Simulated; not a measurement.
# NaTiS2 (P-3m1): how robust is the cRPA U?, part 2 of 2

What does U in NaTiS2 (P-3m1) depend on besides the window?

Constrained RPA on LDA, plane waves, PAW.

So far. Step 4 (Changed: 3×3×2 mesh): On the Ti t2g shell, screening brings the on-site interaction from 13.4 eV down to U = 2.43 eV. Step 5 (Changed: accuracy low): On the Ti t2g shell, screening brings the on-site interaction from 13.1 eV down to U = 2.38 eV.

**6. Changed: sums over states on smooth products**

The input, input.yaml:

```yaml
crystal:
  lattice:
    - [-2.51544905, 2.51544907, 1.0e-08]
    - [2.51544905, -1.0e-08, -2.51544907]
    - [-3.88026561, -3.88026556, -3.88026556]
  atoms:
    - { symbol: Na, position: [0.0, 0.0, 0.5] }
    - { symbol: Ti, position: [0.0, 0.0, 0.0] }
    - { symbol: S, position: [0.66666667, 0.33333333, 0.78894246] }
    - { symbol: S, position: [0.33333333, 0.66666667, 0.21105754] }
kpoints:
  mp_grid: { grid: [12, 12, 4] }
hamiltonian:
  xc: lda
scf:
  occupations: { method: gaussian, width: 0.08 }
  n_extra_bands: 19
  max_iter: 150
output:
  crpa:
    kmesh: [6, 6, 4]
    target_bands: [v1, c2]
    projections: [{ species: Ti, l: d, shell: 3, orbitals: [dxz, dyz, dxy] }]
    accuracy: sum_over_states
    pair_densities: pseudo
    n_empty_bands: 34
    ecut_chi: 136
```

Launch:

```bash
dft run input.yaml --threads 4 --pin off --max-ram 9216MiB --backend cpu --events-out ev --progress --plain --runs-dir out
```

Numbers of over 12 decimals in the logs are rounded to 6 here.

Log:

```text
[...]
Crystal: 4 atoms, lattice volume = 73.657 Å³
Basis set: ecut = 420 eV, 1445 PW (Γ)
Bands: 36, of which v1, the nominal top of the filled ones, is band 17 counted from 1 (16 counted from 0)
Symmetry: 12 space group operations
[...]
k-points: 69 of 576
[...]
χ-basis size per q: N_G = 246..276
[...]
U and J over all bands: no bound (output.crpa.accuracy: sum_over_states); those below are of the sums over the bands read on the sphere of ecut_chi alone
[...]
Site 1, 3D, 3 of 5 d orbitals (Wannier functions 1, 2, 3; wannier90's mr 2, 3, 5):
      screened: U = 2.5124 eV, U' = 1.7057 eV, J = 0.3890 eV
      bare: V = 13.1083 eV, V' = 12.1781 eV, J = 0.4448 eV
[...]
[key lines of the parts left out:]
SCF converged after 8 iterations
Free energy (F): -5661.662013 eV
Fermi energy:    8.076246 eV
```

Elapsed: 22 s, on 4 threads of Arm Neoverse V2, shared host; peak memory 0.55 GiB.

This variant gives U = 2.51 eV against 2.40 eV. It is a finite sum over empty states with no bound on its error and stays out of the table below.

**7. Changed: a keyword of another program**

Edit input.yaml of step 6 so:

```diff
@@ -23,5 +23,2 @@
     projections: [{ species: Ti, l: d, shell: 3, orbitals: [dxz, dyz, dxy] }]
-    accuracy: sum_over_states
-    pair_densities: pseudo
-    n_empty_bands: 34
-    ecut_chi: 136
+    NTARGET_STATES: 1
```

Log:

```text
Error: YAML parse error: error: line 24 column 5: unknown field `NTARGET_STATES`, expected one of accuracy, bounded_pairs, pair_densities, n_empty_bands, n_guard_bands, ecut_chi, kmesh, target_bands, projections
  --> <input>:24:5
   |
22 |     target_bands: [v1, c2]
23 |     projections: [{ species: Ti, l: d, shell: 3, orbitals: [dxz, dyz,…
24 |     NTARGET_STATES: 1
   |     ^ unknown field `NTARGET_STATES`, expected one of accuracy, bounded_pairs, pair_densities, n_empty_bands, n_guard_bands, ecut_chi, kmesh, target_bands, projections
```

It took 0.02 s on 4 threads; peak memory 0.023 GiB.

The program refused the input before any cycle.

The program's message: “Error: YAML parse error: error: line 24 column 5: unknown field `NTARGET_STATES`, expected one of accuracy, bounded_pairs, pair_densities, n_empty_bands, n_guard_bands, ecut_chi, kmesh, target_bands, …”

The fault put into this input: a keyword of another program.

**8. Changed: potentials**

Edit input.yaml of step 7 so:

```diff
@@ -14,2 +14,3 @@
   xc: lda
+  pseudopotentials: { kind: paw, source: dft }
 scf:
@@ -23,2 +24 @@
     projections: [{ species: Ti, l: d, shell: 3, orbitals: [dxz, dyz, dxy] }]
-    NTARGET_STATES: 1
```

Log:

```text
Ti: projections on atomic orbitals take those of the free atom [Ne] 3s2 3p6 3d2 4s2, of charge +0.00 (hamiltonian.pseudopotentials.projection_atoms); the dataset's partial waves leave at most 3.9e-6 of an orbital's norm unspanned inside its sphere
[...]
Crystal: 4 atoms, lattice volume = 73.657 Å³
Basis set: ecut = 740 eV, 3371 PW (Γ)
[...]
k-point 68: bands = [... 13 lower, 4.1398, 4.5928, 4.5928, 8.5248, 8.7753, 8.7753, 10.3152, 10.3152, ... 15 higher]
[...]
χ-basis size per q: N_G = 246..276
[...]
Site 1, 3D, 3 of 5 d orbitals (Wannier functions 1, 2, 3; wannier90's mr 2, 3, 5):
      screened: U = 2.3998 eV, U' = 1.7246 eV, J = 0.3270 eV
      screened, to within: U = 4.4e-3 eV, U' = 4.4e-3 eV, J = 4.8e-4 eV
      bare: V = 13.1018 eV, V' = 12.1716 eV, J = 0.4448 eV
[...]
[key lines of the parts left out:]
SCF converged after 10 iterations
Free energy (F): -5661.706362 eV
Fermi energy:    7.982786 eV
```

It took 5.1 min on 4 threads; peak memory 1 GiB.

Numbers from this step:

```yaml
u: 2.400 eV
u_prime_inter_orbital: 1.725 eV
j: 0.3270 eV
bare_v: 13.10 eV
bare_j: 0.4448 eV
stated_bound_on_u: 0.004312 eV
u_over_bare_v: 0.1832
electrons_in_the_window: 1.000
head_of_the_constrained_inverse_dielectric_matrix: 0.1377
least_eigenvalue_of_the_projection_s_overlap: 0.6815
target_functions: 3
bands_in_the_sums: 38
width_of_the_target_bands: 1.837 eV
weight_of_the_projected_orbitals_in_the_window: 0.8724
```

On the Ti t2g shell, screening brings the on-site interaction from 13.1 eV down to U = 2.40 eV.

**9. Side by side**

Times are wall times on 4 threads of Arm Neoverse V2, shared host, good to a factor of about two.

```tsv
run	bare V (eV)	U (eV)	J (eV)	bound on U (eV)	width (eV)	time
target window	13.11	2.400	0.327	0.0042	1.84	3.3 min
6×6×2 mesh	13.12	2.397	0.327	0.0042	1.84	62 s
3×3×2 mesh	13.39	2.427	0.334	0.0047	1.84	10 s
accuracy low	13.11	2.384	0.326	0.0525	1.84	99 s
potentials	13.10	2.400	0.327	0.0043	1.84	5.1 min
```

**10. Summary of results**

| Property | Result |
| --- | --- |
| target window | U 2.40 eV, J 0.33 eV |
| 6×6×2 mesh | U 2.40 eV, J 0.33 eV |
| 3×3×2 mesh | U 2.43 eV, J 0.33 eV |
| accuracy low | U 2.38 eV, J 0.33 eV |
| potentials | U 2.40 eV, J 0.33 eV |

6×6×2 mesh moves U by −0.003 eV (within the solver's bounds, for the mean over orbitals) at 0.31 times the time. 3×3×2 mesh moves U by +0.03 eV at 0.053 times the time. Accuracy low moves U by −0.02 eV (within the solver's bounds, for the mean over orbitals) at 0.50 times the time. Potentials moves U by +0.0001 eV (within the solver's bounds, for the mean over orbitals). The printed bound covers the solver alone, not the mesh, and no denser mesh than the base was run. The parent state is non-magnetic and the interaction static (zero frequency); U depends on the window and the orbitals, so it belongs to this model alone.

[Paths, hosts, dates, memory and timing lines, banners, echoed tables and standing remarks are left out of the program output.]

[Logs are printed without paths, hosts, clocks, repeated set-up lines and the standing remarks that a program may print on its own settings, such as how far it seeks lower states.]

[Runs of the session that timed out or met a known fault of the program may be left out.]

[Hosts, paths, dates, database ids (printed as entryN), source tags and the programs' standing remarks are cut or masked in the printed files.]
